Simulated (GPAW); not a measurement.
# How CaS (Oldhamite) absorbs and reflects light, part 2 of 2

Aim: the dielectric function of CaS (Oldhamite), and the optical constants that follow from it. The cell comes from an older database entry, whose edges can differ from later determinations, mostly by under a per cent.

GPAW 26.7.0; DFT, LDA, plane-wave PAW (GPAW data sets), scalar-relativistic, RPA, optical limit.

So far. Step 2 (Ground state): There is a gap, 2.69 eV on this mesh (points off the mesh can give less), so no carriers' term is needed.

The database entry behind the starting cell differs from later determinations by our own check (0.1 to 0.3 % short, probably kX units), so it need not match the best structure at ambient conditions.

### Step 4. Dielectric function, RPA (continued)

Values under the direct gap are tails of Lorentzian lines. Table of Im ε, E ∥ x by photon energy; read off at these points:

| photon energy (eV) | Im ε, E ∥ x |
| --- | --- |
| 0.0 | 0 |
| 0.5 | 0.0193 |
| 1.0 | 0.0417 |
| 1.5 | 0.0720 |
| 2.0 | 0.122 |
| 2.5 | 0.236 |
| 3.0 | 0.920 |
| 3.5 | 2.50 |
| 4.0 | 3.77 |
| 4.5 | 4.48 |
| 5.0 | 5.22 |
| 5.5 | 5.65 |
| 6.0 | 6.48 |
| 6.5 | 6.05 |
| 7.0 | 5.88 |
| 7.5 | 5.89 |
| 8.0 | 4.84 |
| 8.5 | 3.60 |
| 9.0 | 2.89 |
| 9.5 | 1.67 |
| 10.0 | 1.37 |
| 10.5 | 1.41 |
| 11.0 | 1.33 |
| 11.5 | 1.66 |
| 12.0 | 1.95 |
| 12.5 | 1.56 |
| 13.0 | 1.05 |
| 13.5 | 0.927 |
| 14.0 | 0.801 |
| 14.5 | 0.838 |
| 15.0 | 0.654 |
| 15.5 | 0.651 |
| 16.0 | 0.709 |
| 16.5 | 0.622 |
| 17.0 | 0.846 |
| 17.5 | 0.788 |
| 18.0 | 0.546 |
| 18.5 | 0.507 |
| 19.0 | 0.523 |
| 19.5 | 0.430 |

The Re ε, E ∥ x by photon energy:

| photon energy (eV) | Re ε, E ∥ x |
| --- | --- |
| 0 | 4.98 |
| 1 | 5.11 |
| 2 | 5.61 |
| 3 | 7.25 |
| 4 | 7.03 |
| 5 | 4.96 |
| 6 | 3.32 |
| 7 | 1.31 |
| 8 | -1.03 |
| 9 | -1.40 |
| 10 | -0.307 |
| 11 | 0.322 |
| 12 | 0.163 |
| 13 | -0.163 |
| 14 | 0.130 |
| 15 | 0.211 |
| 16 | 0.460 |
| 17 | 0.651 |
| 18 | 0.342 |
| 19 | 0.418 |

The refractive index n and extinction k by photon energy:

| photon energy (eV) | n | k |
| --- | --- | --- |
| 0.0 | 2.23 | 0 |
| 0.5 | 2.24 | 0.00431 |
| 1.0 | 2.26 | 0.00921 |
| 1.5 | 2.30 | 0.0156 |
| 2.0 | 2.37 | 0.0257 |
| 2.5 | 2.48 | 0.0475 |
| 3.0 | 2.70 | 0.171 |
| 3.5 | 2.72 | 0.459 |
| 4.0 | 2.74 | 0.688 |
| 4.5 | 2.61 | 0.857 |
| 5.0 | 2.47 | 1.06 |
| 5.5 | 2.35 | 1.20 |
| 6.0 | 2.30 | 1.41 |
| 6.5 | 2.09 | 1.45 |
| 7.0 | 1.92 | 1.53 |
| 7.5 | 1.73 | 1.70 |
| 8.0 | 1.40 | 1.73 |
| 8.5 | 1.17 | 1.54 |
| 9.0 | 0.950 | 1.52 |
| 9.5 | 0.669 | 1.25 |
| 10.0 | 0.742 | 0.926 |
| 10.5 | 0.854 | 0.827 |
| 11.0 | 0.918 | 0.722 |
| 11.5 | 1.02 | 0.813 |
| 12.0 | 1.03 | 0.947 |
| 12.5 | 0.802 | 0.975 |
| 13.0 | 0.669 | 0.781 |
| 13.5 | 0.662 | 0.700 |
| 14.0 | 0.686 | 0.584 |
| 14.5 | 0.741 | 0.565 |
| 15.0 | 0.670 | 0.488 |
| 15.5 | 0.788 | 0.413 |
| 16.0 | 0.808 | 0.439 |
| 16.5 | 0.817 | 0.381 |
| 17.0 | 0.927 | 0.456 |
| 17.5 | 0.735 | 0.536 |
| 18.0 | 0.703 | 0.389 |
| 18.5 | 0.769 | 0.330 |
| 19.0 | 0.737 | 0.355 |
| 19.5 | 0.754 | 0.285 |

Values under the direct gap are tails of Lorentzian lines. Im ε, E ∥ x against photon energy; read off at these points:

| photon energy (eV) | without local fields | with local fields |
| --- | --- | --- |
| 0.0 | 0 | 0 |
| 1.0 | 0.0530 | 0.0417 |
| 2.0 | 0.158 | 0.122 |
| 3.0 | 1.25 | 0.920 |
| 4.0 | 5.09 | 3.77 |
| 5.0 | 6.43 | 5.22 |
| 6.0 | 7.88 | 6.48 |
| 7.0 | 6.72 | 5.88 |
| 8.0 | 5.08 | 4.84 |
| 9.0 | 2.86 | 2.89 |
| 10.0 | 1.63 | 1.37 |
| 11.0 | 1.91 | 1.33 |
| 11.4 | 2.27 | 1.62 |
| 12.0 | 2.05 | 1.95 |
| 13.0 | 1.00 | 1.05 |
| 14.0 | 0.910 | 0.801 |
| 15.0 | 0.563 | 0.654 |
| 16.0 | 0.495 | 0.709 |
| 17.0 | 0.465 | 0.846 |
| 18.0 | 0.206 | 0.546 |
| 19.0 | 0.159 | 0.523 |

The loss function −Im 1/ε at q → 0, E ∥ x has structure finer than the step of the table below, so its rows give means over 0.5 eV, whole bins alone (the curve runs from 0 to 19.9 eV). Peaks (eV: height): 10.88: 0.752, 15.05: 1.40, 17.94: 1.33, 18.97: 1.17.

Values under the direct gap are tails of Lorentzian lines. Table of loss function −Im 1/ε at q → 0, E ∥ x by energy loss; means over each step:

energy loss (eV), loss function −Im 1/ε at q → 0, E ∥ x and a bar:
```
      0.5       0.00 
      1.0       0.00 
      1.5       0.00 
      2.0       0.00 
      2.5       0.01 
      3.0       0.02 
      3.5       0.04 #
      4.0       0.06 #
      4.5       0.08 ##
      5.0       0.10 ##
      5.5       0.11 ###
      6.0       0.13 ###
      6.5       0.15 ###
      7.0       0.16 ####
      7.5       0.17 ####
      8.0       0.20 #####
      8.5       0.25 ######
      9.0       0.29 ######
      9.5       0.43 ##########
     10.0       0.66 ###############
     10.5       0.70 ################
     11.0       0.69 ###############
     11.5       0.57 #############
     12.0       0.52 ############
     12.5       0.62 ##############
     13.0       0.89 ####################
     13.5       1.07 ########################
     14.0       1.21 ###########################
     14.5       1.14 ##########################
     15.0       1.33 ##############################
     15.5       1.07 ########################
     16.0       1.01 #######################
     16.5       0.94 #####################
     17.0       0.77 #################
     17.5       1.12 #########################
     18.0       1.28 #############################
     18.5       1.05 ########################
     19.0       1.11 #########################
     19.5       1.02 #######################
```

Optical constants at common wavelengths, from n + ik = √ε:

| wavelength (nm) | n | k | R (%) | 1/α |
| --- | --- | --- | --- | --- |
| 1064 | 2.27 | 0.011 | 15.1 | 7.6 µm |
| 800 | 2.31 | 0.016 | 15.6 | 3.9 µm |
| 633 | 2.36 | 0.025 | 16.4 | 2.0 µm |
| 405 | 2.72 | 0.209 | 21.6 | 154 nm |
| 365 | 2.73 | 0.420 | 22.5 | 69 nm |
| 248 | 2.47 | 1.058 | 24.9 | 19 nm |
| 193 | 2.12 | 1.402 | 27.5 | 11 nm |

Below the direct gap, k and the depth come from the tails of the Lorentzian lines, not from transitions.

Rows near the edge hang on the gap, which this functional as a rule makes too small, and phonon-assisted absorption is left out.

### Step 5. Outcome

```json
{
  "electronic dielectric constant ε∞, mean over x, y and z (by symmetry where fewer were run) (RPA)": "4.98",
  "main peak of Im epsilon, first axis": "6.02 eV"
}
```

What this shows: At this level (LDA, RPA) CaS has ε∞ = 4.98 and n = 2.25 at 1550 nm, and Im ε peaks at 6.0 eV. On the mesh the gap is 2.16 eV and the least direct gap 2.99 eV, so on this mesh the band edges lie at different points. Local fields change the static value along x from 5.70 to 4.98 (-13 %). Distinct maxima of Im ε, read by a parabola through the highest points, lie at 5.38 eV (5.9), 6.02 eV (6.5), 6.50 eV (6.1) and 7.37 eV (6.2). Excitons and phonon-assisted transitions are missing; LDA gaps are as a rule too small, which pulls the onset down and ε∞ up. The sum runs over mesh points, so small or evenly spaced maxima can still be ripples of the mesh.

What the underlying runs cost (GPAW, LDA, CaS, 2 atoms, cutoff 400 eV), all on 1 thread of Arm Neoverse V1, shared host:

| run | k-mesh | local-field cutoff | wall time |
| --- | --- | --- | --- |
| SCF | 7×7×7 | – | 3.5 s |
| states at fixed density | 16×16×16 | – | 79 s |
| dielectric function | 16×16×16 | 30 eV | 12 s |

Each time is that of one step. Some steps read the files of earlier runs, which need not all be listed here.

[Machine, clock and banner lines and Python warnings are left out of the logs.]

[Logs are printed without paths, hosts, clocks, repeated set-up lines and the standing remarks that a program may print on its own settings, such as how far it seeks lower states.]

[Hosts, paths, dates, database ids (printed as entryN), source tags and the programs' standing remarks are cut or masked in the printed files.]
